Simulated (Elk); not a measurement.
# Which kernel shows the exciton? All-electron spectra of SrTe (Fm-3m)

Aim: the absorption spectrum of SrTe (Fm-3m) from independent particles, RPA, two TDDFT kernels and the Bethe-Salpeter equation.

Program: Elk 11.2.3 (patched build). Level of theory: PBE with a scissors shift, linear response and BSE, all-electron APW+lo. Results are calculated unless marked as measured.

Report form: the programs' logs are mostly left out.

## 1. The starting structure

The structure is cubic, space group Fm-3m (No. 225). The conventional cell has a = 6.712 Å, b = 6.712 Å, c = 6.712 Å, α = 90.00°, β = 90.00°, γ = 90.00°. Nearest to Sr lie 6 Te at 3.36 Å. Te has 6 Sr at 3.36 Å nearest. Farther neighbours and most contacts between anions are not listed.

The cell and positions are those that the Materials Project relaxed with its own functionals (PBE, PBE+U or r2SCAN), kept fixed. Spin-orbit coupling is left out unless a step names it.

## 2. Ground state

Contents of elk.in:

```
tasks
  0

xctype
  20

rgkmax
  8.5

gmaxvr
  18.0

lmaxapw
  10

lmaxo
  8

nxlo
  2

lorbcnd
  .true.

autolinengy
  .true.

tshift
  .false.

ngridk
  6 6 6

swidth
  0.0005

maxscl
  80

sppath
  './'

avec
  0.0000000000 6.3416096560 6.3416096560
  6.3416096560 -0.0000000000 6.3416096560
  6.3416096560 6.3416096560 0.0000000000

atoms
  2
  'Sr.in'
  1
  0.0000000000 0.0000000000 0.0000000000
  'Te.in'
  1
  0.5000000000 0.5000000000 0.5000000000
```

Started as:

```console
> OMP_NUM_THREADS=4 elk > log
```

Run time: 11 s. Hardware: 4 threads of Arm Neoverse V2, shared host; peak memory 0.23 GiB; 30 s of CPU time.

Gap 1.78 eV, least direct gap 2.50 eV on this mesh.

## 3. TB09 potential

Edit elk.in of step 2 so:

```diff
@@ -4,3 +4,3 @@
 xctype
-  20
+  100 208 12
 
@@ -18,9 +18,3 @@
 
-nxlo
-  2
-
 lorbcnd
-  .true.
-
-autolinengy
   .true.
@@ -37,3 +31,15 @@
 maxscl
-  80
+  200
+
+mixtype
+  1
+
+epspot
+  1.e-5
+
+epsengy
+  1.0
+
+beta0
+  0.05
```

Started as:

```console
> OMP_NUM_THREADS=4 elk > log
```

It took 4.4 min on 4 threads; peak memory 0.27 GiB.

Gap 2.45 eV, least direct gap 3.11 eV on this mesh. The potential's own target was not met, but the gap had settled. The shift taken is 0.613 eV.

## 4. Shifted mesh for spectra

Spectra converge faster on a mesh shifted off the symmetry points, so the states are solved again there.

Edit elk.in of step 3 so:

```diff
@@ -4,3 +4,3 @@
 xctype
-  100 208 12
+  20
 
@@ -18,3 +18,9 @@
 
+nxlo
+  2
+
 lorbcnd
+  .true.
+
+autolinengy
   .true.
@@ -25,3 +31,3 @@
 ngridk
-  6 6 6
+  4 4 4
 
@@ -31,15 +37,9 @@
 maxscl
-  200
+  80
 
-mixtype
-  1
+vkloff
+  0.05 0.15 0.25
 
-epspot
-  1.e-5
-
-epsengy
-  1.0
-
-beta0
-  0.05
+nempty
+  10
```

Started as:

```console
> OMP_NUM_THREADS=4 elk > log
```

Elapsed: 25 s, on 4 threads; peak memory 0.25 GiB.

Gap 1.85 eV, least direct gap 2.53 eV on this mesh.

## 5. Independent particles

The simplest spectrum: a sum over transitions, no local fields.

Edit elk.in of step 4 so:

```diff
@@ -1,3 +1,4 @@
 tasks
-  0
+  120
+  121
 
@@ -33,8 +34,2 @@
 
-swidth
-  0.0005
-
-maxscl
-  80
-
 vkloff
@@ -44,2 +39,20 @@
   10
+
+swidth
+  0.00551
+
+scissor
+  0.02254
+
+gmaxrf
+  2.5
+
+wplot
+  242 100 0
+  0.0 0.4450
+
+optcomp
+  1 1
+  2 2
+  3 3
```

Started as:

```console
> OMP_NUM_THREADS=4 elk > log
```

Elapsed: 1.8 s, on 4 threads; peak memory 0.18 GiB.

ε(0) = 6.11, tallest peak 9.42 at 4.65 eV.

## 6. RPA with local fields

Local fields come in through the Hartree kernel.

Edit elk.in of step 5 so:

```diff
@@ -1,4 +1,3 @@
 tasks
-  120
-  121
+  320
 
@@ -47,3 +46,3 @@
 gmaxrf
-  2.5
+  1.5
 
@@ -57,2 +56,5 @@
   3 3
+
+fxctype
+  1
```

Started as:

```console
> OMP_NUM_THREADS=4 elk > log
```

The job ended after 6.1 s (4 threads; peak memory 0.19 GiB; 23 s of CPU time).

ε(0) = 5.33, tallest peak 7.78 at 4.65 eV.

## 7. Bootstrap kernel

The bootstrap kernel is long-ranged and tied to the screening, and can bind an exciton.

Edit elk.in of step 6 so:

```diff
@@ -58,3 +58,3 @@
 fxctype
-  1
+  210
```

Started as:

```console
> OMP_NUM_THREADS=4 elk > log
```

Elapsed: 6.2 s, on 4 threads; peak memory 0.19 GiB; 23 s of CPU time.

ε(0) = 5.94, tallest peak 9.67 at 4.40 eV.

## 8. Adiabatic LDA kernel

A local kernel lacks the 1/q² term that binds excitons in a solid.

Edit elk.in of step 7 so:

```diff
@@ -58,3 +58,3 @@
 fxctype
-  210
+  3
```

Started as:

```console
> OMP_NUM_THREADS=4 elk > log
```

The job ended after 9 s (4 threads; peak memory 0.19 GiB).

ε(0) = 5.49, tallest peak 7.89 at 4.65 eV.

## 9. Inverse dielectric matrix

The static inverse dielectric matrix screens the electron-hole attraction in the next steps.

Edit elk.in of step 8 so:

```diff
@@ -1,3 +1,3 @@
 tasks
-  320
+  180
 
@@ -46,3 +46,3 @@
 gmaxrf
-  1.5
+  2.5
 
@@ -56,5 +56,2 @@
   3 3
-
-fxctype
-  3
```

Started as:

```console
> OMP_NUM_THREADS=4 elk > log
```

Wall time 97 s (4 threads); peak memory 0.19 GiB; 6.4 min of CPU time.

## 10. BSE

Light makes an electron and a hole together. The Bethe-Salpeter equation adds their screened attraction and their exchange, in a window of bands around the gap.

Edit elk.in of step 9 so:

```diff
@@ -1,3 +1,5 @@
 tasks
-  180
+  185
+  186
+  187
 
@@ -57,2 +59,8 @@
 
+nvbse
+  3
+
+ncbse
+  3
+
 sppath
```

Started as:

```console
> OMP_NUM_THREADS=4 elk > log
```

The job ended after 48 s (4 threads; peak memory 0.22 GiB; 3.5 min of CPU time).

ε(0) = 5.52, tallest peak 10.2 at 3.15 eV; lowest state 2.720 eV.

The ε₂, BSE has structure finer than the step of the table below, so its rows give means over 0.5 eV, whole bins alone (the curve runs from 0 to 12.1 eV). Peaks (eV: height): 3.15: 10.2, 3.90: 9.47, 6.00: 6.56.

Broadening 0.15 eV; scissors 0.61 eV from TB09; shifted mesh; transition window only; mean of xx, yy and zz. Limits: finite bands, cutoff and mesh; exciton not shown settled in the k mesh. ε₂, BSE against photon energy; means over each step:

```tsv
photon energy (eV)	ε₂, BSE
0.5	0.0519
1.0	0.120
1.5	0.241
2.0	0.565
2.5	2.97
3.0	8.93
3.5	6.36
4.0	8.45
4.5	6.48
5.0	6.14
5.5	4.56
6.0	5.97
6.5	3.64
7.0	1.46
7.5	0.520
8.0	0.237
8.5	0.123
9.0	0.0834
9.5	0.0616
10.0	0.0476
10.5	0.0380
11.0	0.0309
11.5	0.0257
```

## 11. BSE, triplet (no exchange term)

Edit elk.in of step 10 so:

```diff
@@ -65,2 +65,5 @@
 
+hxbse
+  .false.
+
 sppath
```

Started as:

```console
> OMP_NUM_THREADS=4 elk > log
```

Run time: 39 s. Hardware: 4 threads; peak memory 0.21 GiB; 2.7 min of CPU time.

The lowest triplet lies at 2.682 eV; without spin-orbit coupling triplets are dark, so no spectrum is read.

## 12. BSE, no direct term

Edit elk.in of step 11 so:

```diff
@@ -65,3 +65,3 @@
 
-hxbse
+hdbse
   .false.
```

Started as:

```console
> OMP_NUM_THREADS=4 elk > log
```

It took 9.9 s on 4 threads; peak memory 0.23 GiB.

ε(0) = 4.56, tallest peak 8.56 at 7.11 eV; lowest state 3.154 eV.

## 13. BSE, fewer transitions

Edit elk.in of step 12 so:

```diff
@@ -60,9 +60,6 @@
 nvbse
-  3
+  2
 
 ncbse
-  3
-
-hdbse
-  .false.
+  2
```

Started as:

```console
> OMP_NUM_THREADS=4 elk > log
```

Wall time 31 s (4 threads); peak memory 0.21 GiB; 2.3 min of CPU time.

ε(0) = 4.60, tallest peak 9.26 at 3.90 eV; lowest state 2.724 eV.

## 14. BSE, beyond Tamm-Dancoff

Edit elk.in of step 13 so:

```diff
@@ -60,6 +60,9 @@
 nvbse
-  2
+  3
 
 ncbse
-  2
+  3
+
+bsefull
+  .true.
```

Started as:

```console
> OMP_NUM_THREADS=4 elk > log
```

It took 84 s on 4 threads; peak memory 0.24 GiB.

ε(0) = 5.53, tallest peak 10.2 at 3.15 eV; lowest state 2.719 eV.

## 15. BSE, a keyword of another program

Edit elk.in of step 14 so:

```diff
@@ -65,4 +65,4 @@
 
-bsefull
-  .true.
+nbandso
+  4
```

Started as:

```console
> OMP_NUM_THREADS=4 elk > log
```

Wall time 0.01 s (4 threads); peak memory 0.05 GiB.

The run stopped with an error after 0.01 s.

The program's words: Error(readinput): invalid block name : nbandso

The fault put into this input: a keyword that this program doesn't know.

## 16. The spectra together

All on the shifted 4×4×4 mesh, broadened by 0.15 eV. Times are wall times on 4 threads of Arm Neoverse V2, shared host, good to a factor of about two. BSE times leave out the screening step.

```tsv
level	ε(0)	tallest peak (eV)	height	lowest state (eV)	binding (eV)	time
independent particles	6.11	4.65	9.42	-	-	1.8 s
RPA with local fields	5.33	4.65	7.78	-	-	6.1 s
bootstrap kernel	5.94	4.40	9.67	-	-	6.2 s
adiabatic LDA kernel	5.49	4.65	7.89	-	-	9 s
BSE	5.52	3.15	10.2	2.720	0.427	48 s
BSE, triplet (no exchange term)	-	-	-	2.682	0.464	39 s
BSE, no direct term	4.56	7.11	8.56	3.154	-0.008	9.9 s
BSE, fewer transitions	4.60	3.90	9.26	2.724	0.422	31 s
BSE, beyond Tamm-Dancoff	5.53	3.15	10.2	2.719	0.427	84 s
```

## 17. Outcome

```json
{
  "PBE gap": "1.78 eV",
  "TB09 gap": "2.45 eV (loop not fully converged; the shift rests on it)",
  "lowest exciton, BSE": "2.72 eV (not settled in the k mesh)",
  "kernel nearest to BSE": "bootstrap kernel"
}
```

**Reading.** Judged by the weight under ε₂ up to 1 eV above the direct gap, bootstrap kernel comes nearest to BSE (58 % of it); the others hold 51 % (independent particles), 43 % (adiabatic LDA kernel) and 39 % (RPA with local fields). BSE puts the lowest exciton at 2.72 eV, 0.43 eV under the least direct gap on this mesh; one mesh cell's Coulomb term is 0.45 eV, so the binding is not shown settled. Local fields lower ε(0) from 6.11 to 5.33. BSE gives 5.52 from its narrow window of bands, against 4.56 without the direct term. No kernel puts its tallest peak under the direct gap; smaller peaks under it are not judged by this test. The variant «triplet (no exchange term)» moves the lowest state by −0.037 eV. The variant «no direct term» moves the lowest state by +0.434 eV. The variant «fewer transitions» moves the lowest state by +0.005 eV. The variant «beyond Tamm-Dancoff» moves the lowest state by under 1 meV. The mesh is coarse, so peak shapes are jagged and only trends between levels carry over. The shifted mesh breaks the symmetry, so axes that should agree can differ.

[Paths, hosts, dates, memory and timing lines, banners, echoed tables and standing remarks are left out of the program output.]

[Logs are printed without paths, hosts, clocks, repeated set-up lines and the standing remarks that a program may print on its own settings, such as how far it seeks lower states.]

[Runs of the session that timed out or met a known fault of the program may be left out.]

[Hosts, paths, dates, database ids (printed as entryN), source tags and the programs' standing remarks are cut or masked in the printed files.]
